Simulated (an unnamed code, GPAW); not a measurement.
**Accuracy in the optics of CuAgI2 (model structure)**

Aim: to see which settings the spectrum of CuAgI2 (model structure) depends on. The cell was made here by substitution or stacking, whether or not such a phase is known. It was built so: 1 of the 2 Cu atoms of the cell replaced by Ag in the P4/nmm structure of CuI. The cell is first relaxed with the unnamed code.

Calculated with GPAW 26.7.0; DFT, revPBE, plane-wave PAW (GPAW data sets), scalar-relativistic, RPA, optical limit.

**1. The structure**

It takes space group P-4m2 (No. 115, tetragonal). Conventional cell: a = 4.178 Å, b = 4.178 Å, c = 6.693 Å, α = 90.00°, β = 90.00°, γ = 90.00°. I has 2 Ag at 2.71 Å and 2 Cu at 2.71 Å nearest. Nearest to Ag lie 4 I at 2.71 Å and 4 Cu at 2.95 Å. Nearest to Cu lie 4 I at 2.71 Å and 4 Ag at 2.95 Å. 1 of the 2 Cu atoms of the cell replaced by Ag in the P4/nmm structure of CuI. Farther neighbours and most contacts between anions are not listed.

**2. Relaxation**

The structure was built or cut out here, so it is relaxed before any spectrum is computed.

This step: DFT, revPBE, plane-wave PAW, default files, scalar-relativistic, relaxation (unnamed code).

Input file input.yaml:

```yaml
crystal:
  lattice:
    - [4.17849009, 0.0, 0.0]
    - [0.0, 4.17849009, 0.0]
    - [0.0, 0.0, 6.6928825]
  atoms:
    - { symbol: I, position: [0.0, 0.5, 0.74303436] }
    - { symbol: I, position: [0.5, 0.0, 0.25696564] }
    - { symbol: Ag, position: [0.0, 0.0, 0.0] }
    - { symbol: Cu, position: [0.5, 0.5, 0.0] }
kpoints:
  mp_grid: { grid: [6, 6, 4] }
scf:
  occupations: { method: fermi_dirac, width: 0.05 }
hamiltonian:
  xc: revpbe
output:
  forces: true
  stress: true
  write_density: true
  write_potential: true
  elf: true
  volumetric_format: npy
relax:
  f_tol: 0.02
  max_steps: 50
  cell: {}
```

Launch:

```
$ dft run input.yaml --threads 1 --pin off --max-ram 4096MiB --backend cpu --events-out ev --progress --plain --runs-dir out
```

Numbers of over 12 decimals in the logs are rounded to 6 here.

Output:

```text
Engine: dft, aarch64-unknown-linux-gnu
Pseudopotentials: kind: paw
Pseudopotential: I, paw, valence charge 17, recommended cutoff 420 eV (normal), I.paw
Pseudopotential: Ag, paw, valence charge 19, recommended cutoff 420 eV (normal), Ag.paw
Pseudopotential: Cu, paw, valence charge 19, recommended cutoff 420 eV (normal), Cu.paw
Functional definition: revPBE
  parameter kappa = 1.245
[...]
F+E_penalty+E_count = -29264.69238018 eV   max|allowed force component| = 2.031e-3 eV/Å   (the final SCF, on the basis selected at the relaxed cell)
  cell:  # Å, volume = 175.7918 Å³
    - [4.435473, 0.0, 0]
    - [0.0, 4.435473, 0.0]
    - [0, 0.0, 8.935497]
  atoms:
    - { symbol: I, position: [0, 0.5, 0.801756] }
    - { symbol: I, position: [0.5, 0.0, 0.198244] }
    - { symbol: Ag, position: [0, 0.0, 0.0] }
    - { symbol: Cu, position: [0.5, 0.5, 0.0] }
[key lines of the parts left out:]
SCF converged after 11 iterations
Free energy (F): -29264.692380 eV
Fermi energy:    4.568834 eV
P = ⅓ Tr σ = 0.0083 GPa (0.083 kbar)
```

The job ended after 5.8 min (1 thread of Arm Neoverse V2, shared host; peak memory 0.54 GiB).

Relaxation path:

```
step  energy less that of the first step (eV)  largest force component (eV/Å)  pressure (GPa)  volume (Å³)
   1                                   0.0000                          1.1433            6.41       116.86
   2                                  -0.2464                          0.6096           -1.05       133.32
   3                                  -0.3473                          0.1376           -0.09       141.12
   4                                  -0.3591                          0.0772            0.25       146.92
   5                                  -0.3609                          0.0332            0.09       147.62
   6                                  -0.3620                          0.0010           -0.01       148.06
  7*                                  -0.3743                          0.0022            0.16       148.06
   8                                  -0.3819                          0.0001            0.10       152.84
   9                                  -0.3887                          0.0114            0.08       158.87
  10                                  -0.3892                          0.0178            0.03       164.60
  11                                  -0.3901                          0.0011            0.00       162.82
  12                                  -0.3900                          0.0004            0.00       163.15
 13*                                  -0.3938                          0.0008            0.03       163.15
  14                                  -0.3948                          0.0019            0.02       165.93
  15                                  -0.3959                          0.0174            0.06       171.94
  16                                  -0.3950                          0.0062            0.01       178.16
  17                                  -0.3959                          0.0103           -0.02       175.14
  18                                  -0.3958                          0.0023            0.01       175.79
 19*                                  -0.3978                          0.0020            0.01       175.79
```

Relaxation steps marked * repeat the geometry before them on a plane-wave basis chosen anew for their cell, so energy and pressure can jump there.

Forces are held to the 8 operations that the run works with; a distortion that breaks them can't arise in this run.

```
     cell as run  before  after   change
           a (Å)   4.178  4.435   +6.2 %
           b (Å)   4.178  4.435   +6.2 %
           c (Å)   6.693  8.935  +33.5 %
volume (Å³/atom)   29.21  43.95  +50.4 %
```

The atoms that moved most (Å, as changes of fractional coordinates times the final cell):

```
atom     dx     dy      dz  length
  I2  0.000  0.000  -0.525   0.525
  I1  0.000  0.000   0.525   0.525
```

Final coordinates:

```xyz
4
Lattice="4.4355 0.0000 0.0000 0.0000 4.4355 0.0000 0.0000 0.0000 8.9355" Properties=species:S:1:pos:R:3 pbc="T T T"
I     0.0000    2.2177    7.1641
I     2.2177    0.0000    1.7714
Ag    0.0000    0.0000    0.0000
Cu    2.2177    2.2177    0.0000
```

The relaxation ends with a largest force component of 0.0020 eV/Å and a pressure of 0.01 GPa.

**3. Ground state**

The self-consistent density comes first; it also tells whether there is a gap, which decides the occupations and the need for a Drude term.

This step: DFT, revPBE, plane-wave PAW (GPAW data sets), scalar-relativistic, ground state (GPAW 26.7.0).

Input file gs.py:

```python
from ase import Atoms
from ase.dft.bandgap import bandgap
from gpaw import GPAW, PW, FermiDirac

atoms = Atoms(['I', 'I', 'Ag', 'Cu'],
              cell=[[4.43547319, 0.00000000, 0.00000000],
                    [0.00000000, 4.43547319, 0.00000000],
                    [0.00000000, 0.00000000, 8.93549745]],
              scaled_positions=[[1.00000000, 0.50000000, 0.80175570],
                                [0.50000000, 0.00000000, 0.19824430],
                                [1.00000000, 0.00000000, 0.00000000],
                                [0.50000000, 0.50000000, 0.00000000]],
              pbc=[True, True, True])
atoms.calc = GPAW(mode=PW(450), xc='revPBE', kpts={'size': (5, 5, 3), 'gamma': True},
                  occupations=FermiDirac(0.05), maxiter=150, txt='gs.txt')
print('energy (eV)', atoms.get_potential_energy())
print('Fermi level (eV)', atoms.calc.get_fermi_level())
print('valence electrons', atoms.calc.get_number_of_electrons())
print('gap (eV)', bandgap(atoms.calc, output=None)[0])
print('direct gap (eV)', bandgap(atoms.calc, direct=True, output=None)[0])
atoms.calc.write('gs.gpw')
```

Launch:

```
$ OMP_NUM_THREADS=1 python gs.py
```

Output:

```text
__  _  _
 | _ |_)|_||  |
 |__||  | ||/\| - 26.7.0

Versions:
  Python: 3.12.14
  ASE:    3.29.0
  Numpy:  2.5.5
  Scipy:  1.18.1
  Libxc:  7.0.0

Input parameters:
  mode=PW(ecut=450.000000),
  kpts=MonkhorstPack(size=(5, 5, 3), gamma=True),
  maxiter=150,
  occupations=Occupations(name='fermi-dirac', width=0.05, fixmagmom=False),
  xc=XC(name='revPBE')

Diagonalizing LCAO Hamiltonian
Converting LCAO to pw mode
[...]
|         13 |        -0.614 |     2.000 |
|         14 |        -0.189 |     2.000 |
[...]
|         27 |         6.733 |     0.000 |
|         28 |         8.639 |     0.000 |

Gap: 1.838 eV
Transition (v -> c):
  (s=0, k=0, n=20, [0.00, 0.00, 0.00]) -> (s=0, k=0, n=21, [0.00, 0.00, 0.00])
No difference between direct/indirect transitions

--- standard output ---
energy (eV) -8.946876
Fermi level (eV) 1.909709
valence electrons 42.0
gap (eV) 1.838426
direct gap (eV) 1.838426
[key lines of the parts left out:]
Converged in 10 steps
Free energy:      -8.946876
dipole moment: (-35.329808, -35.329808, -46.249625)  # |e|*Ang
```

Read-outs, printed or worked out from the files:

| Property | Result |
| --- | --- |
| energy | -8.947 eV |
| Fermi energy | 1.910 eV |
| gap on the k-mesh | 1.838 eV |
| direct gap on the mesh | 1.838 eV |
| electrons | 42 |

There is a gap, 1.84 eV on this mesh (points off the mesh can give less), so no carriers' term is needed.

**4. Bands for the response**

The response needs many more empty bands than the density does.

This step: DFT, revPBE, plane-wave PAW (GPAW data sets), scalar-relativistic, bands at fixed density (GPAW 26.7.0).

Input file nscf.py:

```python
from ase.dft.bandgap import bandgap
from gpaw import GPAW, FermiDirac

calc = GPAW('gs.gpw').fixed_density(kpts={'size': (6, 6, 4), 'gamma': True}, nbands=51, convergence={'bands': 45},
                                    occupations=FermiDirac(0.001), txt='nscf.txt')
print('gap (eV)', bandgap(calc, output=None)[0])
print('direct gap (eV)', bandgap(calc, direct=True, output=None)[0])
calc.write('full.gpw', mode='all')
```

Launch:

```
$ OMP_NUM_THREADS=1 python nscf.py
```

Output:

```text
Diagonalizing LCAO Hamiltonian
Converting LCAO to pw mode
convergence criteria:
- Maximum integral of absolute [eigenst]ate change: 4e-08 eV^2 / valence electron
maximum number of iterations: 150

SCF iterations
|iter     |      energy | eigst |  dens |
|iter:   1||             | +2.96 |       |
|iter:   2||             | +1.59 |       |
|iter:   3||             | +0.75 |       |
[...]
|iter:  13||             | -6.64 |       |
|iter:  14||             | -7.14 |       |
|iter:  15||             | -7.62c|       |
SCF steps: 15
  __  _  _
 | _ |_)|_||  |
 |__||  | ||/\| - 26.7.0

Versions:
  Python: 3.12.14
  ASE:    3.29.0
  Numpy:  2.5.5
  Scipy:  1.18.1
  Libxc:  7.0.0

Input parameters:
  mode=PW(ecut=450.000000),
  convergence={'bands': 45},
  gpts=array([24, 24, 45]),
  kpts=MonkhorstPack(size=(6, 6, 4), gamma=True),
  maxiter=150,
  nbands=51,
  occupations=Occupations(name='fermi-dirac', width=0.001, fixmagmom=False),
  parallel={},
  xc=XC(name='revPBE')

--- standard output ---
gap (eV) 1.838426
direct gap (eV) 1.838426
```

**5. Dielectric function, RPA**

Local fields let the induced charge screen the field inside the cell, which as a rule lowers ε, most along directions where the density is uneven.

This step: DFT, revPBE, plane-wave PAW (GPAW data sets), scalar-relativistic, RPA, optical limit (GPAW 26.7.0).

Input file df.py:

```python
from gpaw.response.df import DielectricFunction

df = DielectricFunction('full.gpw', frequencies={'type': 'nonlinear', 'domega0': 0.03, 'omega2': 8},
                        ecut=30,
                        eta=0.1,
                        nbands=45,
                        txt='df.txt')
for direction in ['x', 'z']:
    df.get_dielectric_function(xc='RPA', direction=direction, filename=f'df_{direction}.csv')
```

Launch:

```
$ OMP_NUM_THREADS=1 python df.py
```

Output:

```text
Using integrator: PointIntegrator
NonLinearFrequencyDescriptor(from 0.000 to 70.925 eV, 507 points)
Nonperiodic BCs:  [False False False]
Using integrator: PointIntegrator
NonLinearFrequencyDescriptor(from 0.000 to 70.925 eV, 507 points)
Nonperiodic BCs:  [False False False]

Calculating chi0 body with:
    Ground state adapter containing:
    Number of spins: 1
    Number of kpoints: 144
    Number of irreducible kpoints: 30
    Number of completely occupied states: 21
    Number of partially occupied states: 21

    Linear response parametrization:
    q_c: [0.0, 0.0, 0.0]
[...]
Calculating chi0 optical extensions with:
    Ground state adapter containing:
    Number of spins: 1
    Number of kpoints: 144
    Number of irreducible kpoints: 30
    Number of completely occupied states: 21
    Number of partially occupied states: 21

    Linear response parametrization:
    Number of frequency points: 507
    Planewave cutoff: 30.0
    Number of bands: 45
    Number of planewaves: 55
    Broadening (eta): 0.1
Integrating chi0 head and wings.

Symmetries of q_c:
    Direct symmetries (Uq -> q): 8
    Indirect symmetries (TUq -> q): 8
In total 16 allowed symmetries.

30 groups of equivalent kpoints. 79.166667% reduction.

Integral kind: spectral function wings
```

This step gave:

- electronic dielectric constant ε∞, mean over x, y and z (by symmetry where fewer were run): 3.261

The Im ε has structure finer than the step of the table below, so its rows give means over 0.25 eV, whole bins alone (the curve runs from 0 to 9.62 eV). Peaks (eV: height): E ∥ x 2.819: 1.87, 4.700: 4.31, 5.416: 5.10, 6.334: 4.80; E ∥ z 7.210: 1.52, 9.483: 2.25.

Sum at mesh points, not converged in k; values under the direct gap are tails of Lorentzian lines. The Im ε by photon energy; means over each step:

```
photon energy (eV)    E ∥ x    E ∥ z
              0.25  0.00705  0.00133
              0.50   0.0148  0.00272
              0.75   0.0241  0.00423
              1.00   0.0369  0.00595
              1.25   0.0577  0.00804
              1.50    0.106   0.0108
              1.75    0.346   0.0151
              2.00    0.697   0.0247
              2.25     1.11   0.0648
              2.50     1.14    0.119
              2.75     1.48    0.186
              3.00     1.21    0.217
              3.25    0.976    0.293
              3.50     1.24    0.311
              3.75     1.38    0.442
              4.00     1.39    0.439
              4.25     1.60    0.456
              4.50     2.58    0.460
              4.75     4.09    0.471
              5.00     3.55    0.690
              5.25     4.40    0.670
              5.50     4.57    0.841
              5.75     3.54    0.798
              6.00     4.15    0.922
              6.25     4.59    0.845
              6.50     4.46    0.929
              6.75     3.94     1.16
              7.00     4.09     1.30
              7.25     3.78     1.44
              7.50     3.37     1.16
              7.75     2.96     1.20
              8.00     2.64     1.44
              8.25     1.95     1.67
              8.50     1.82     1.91
              8.75     1.82     1.97
              9.00     1.72     1.97
              9.25     1.39     2.01
```

**6. ALDA kernel**

ALDA on top of RPA lets exchange and correlation respond too.

This step: DFT, revPBE, plane-wave PAW (GPAW data sets), scalar-relativistic, linear-response TDDFT with the ALDA kernel, optical limit (GPAW 26.7.0).

Edit df.py of step 5 so:

```diff
@@ -7,3 +7,3 @@
                         txt='df.txt')
-for direction in ['x', 'z']:
-    df.get_dielectric_function(xc='RPA', direction=direction, filename=f'df_{direction}.csv')
+for direction in ['x']:
+    df.get_dielectric_function(xc='ALDA', direction=direction, filename=f'df_{direction}.csv')
```

Launch:

```
$ OMP_NUM_THREADS=1 python df.py
```

Output:

```text
Using integrator: PointIntegrator
NonLinearFrequencyDescriptor(from 0.000 to 70.925 eV, 507 points)
Nonperiodic BCs:  [False False False]
Using integrator: PointIntegrator
NonLinearFrequencyDescriptor(from 0.000 to 70.925 eV, 507 points)
Nonperiodic BCs:  [False False False]

Calculating chi0 body with:
    Ground state adapter containing:
    Number of spins: 1
    Number of kpoints: 144
    Number of irreducible kpoints: 30
    Number of completely occupied states: 21
    Number of partially occupied states: 21

    Linear response parametrization:
    q_c: [0.0, 0.0, 0.0]
[...]
Calculating chi0 optical extensions with:
    Ground state adapter containing:
    Number of spins: 1
    Number of kpoints: 144
    Number of irreducible kpoints: 30
    Number of completely occupied states: 21
    Number of partially occupied states: 21

    Linear response parametrization:
    Number of frequency points: 507
    Planewave cutoff: 30.0
    Number of bands: 45
    Number of planewaves: 55
    Broadening (eta): 0.1
Integrating chi0 head and wings.

Symmetries of q_c:
    Direct symmetries (Uq -> q): 8
    Indirect symmetries (TUq -> q): 8
In total 16 allowed symmetries.

30 groups of equivalent kpoints. 79.166667% reduction.

Integral kind: spectral function wings
```

This step gave:

- electronic dielectric constant ε∞ along x: 3.896

The Im ε has structure finer than the step of the table below, so its rows give means over 0.5 eV, whole bins alone (the curve runs from 0 to 9.62 eV). Peaks (eV: height): base run 2.82: 1.87, 4.70: 4.31, 5.42: 5.10, 6.33: 4.80; ALDA kernel 2.82: 1.98, 4.70: 4.55, 5.42: 5.40, 6.33: 5.18.

The runs together. Im ε against photon energy; means over each step:

```
photon energy (eV)  base run  ALDA kernel
               0.5    0.0149       0.0161
               1.0    0.0378       0.0409
               1.5     0.127        0.139
               2.0     0.698        0.773
               2.5      1.19         1.31
               3.0      1.27         1.32
               3.5      1.24         1.28
               4.0      1.42         1.49
               4.5      2.73         2.90
               5.0      3.81         4.17
               5.5      4.32         4.53
               6.0      4.09         4.40
               6.5      4.40         4.79
               7.0      4.00         4.36
               7.5      3.32         3.61
               8.0      2.58         2.53
               8.5      1.82         1.92
               9.0      1.69         1.76
```

ε∞ along x goes from 3.74 to 3.90.

(Part 1 of 2 ends here.)

[Machine, clock and banner lines and Python warnings are left out of the logs.]

[Logs are printed without paths, hosts, clocks, repeated set-up lines and the standing remarks that a program may print on its own settings, such as how far it seeks lower states.]

[Hosts, paths, dates, database ids (printed as entryN), source tags and the programs' standing remarks are cut or masked in the printed files.]
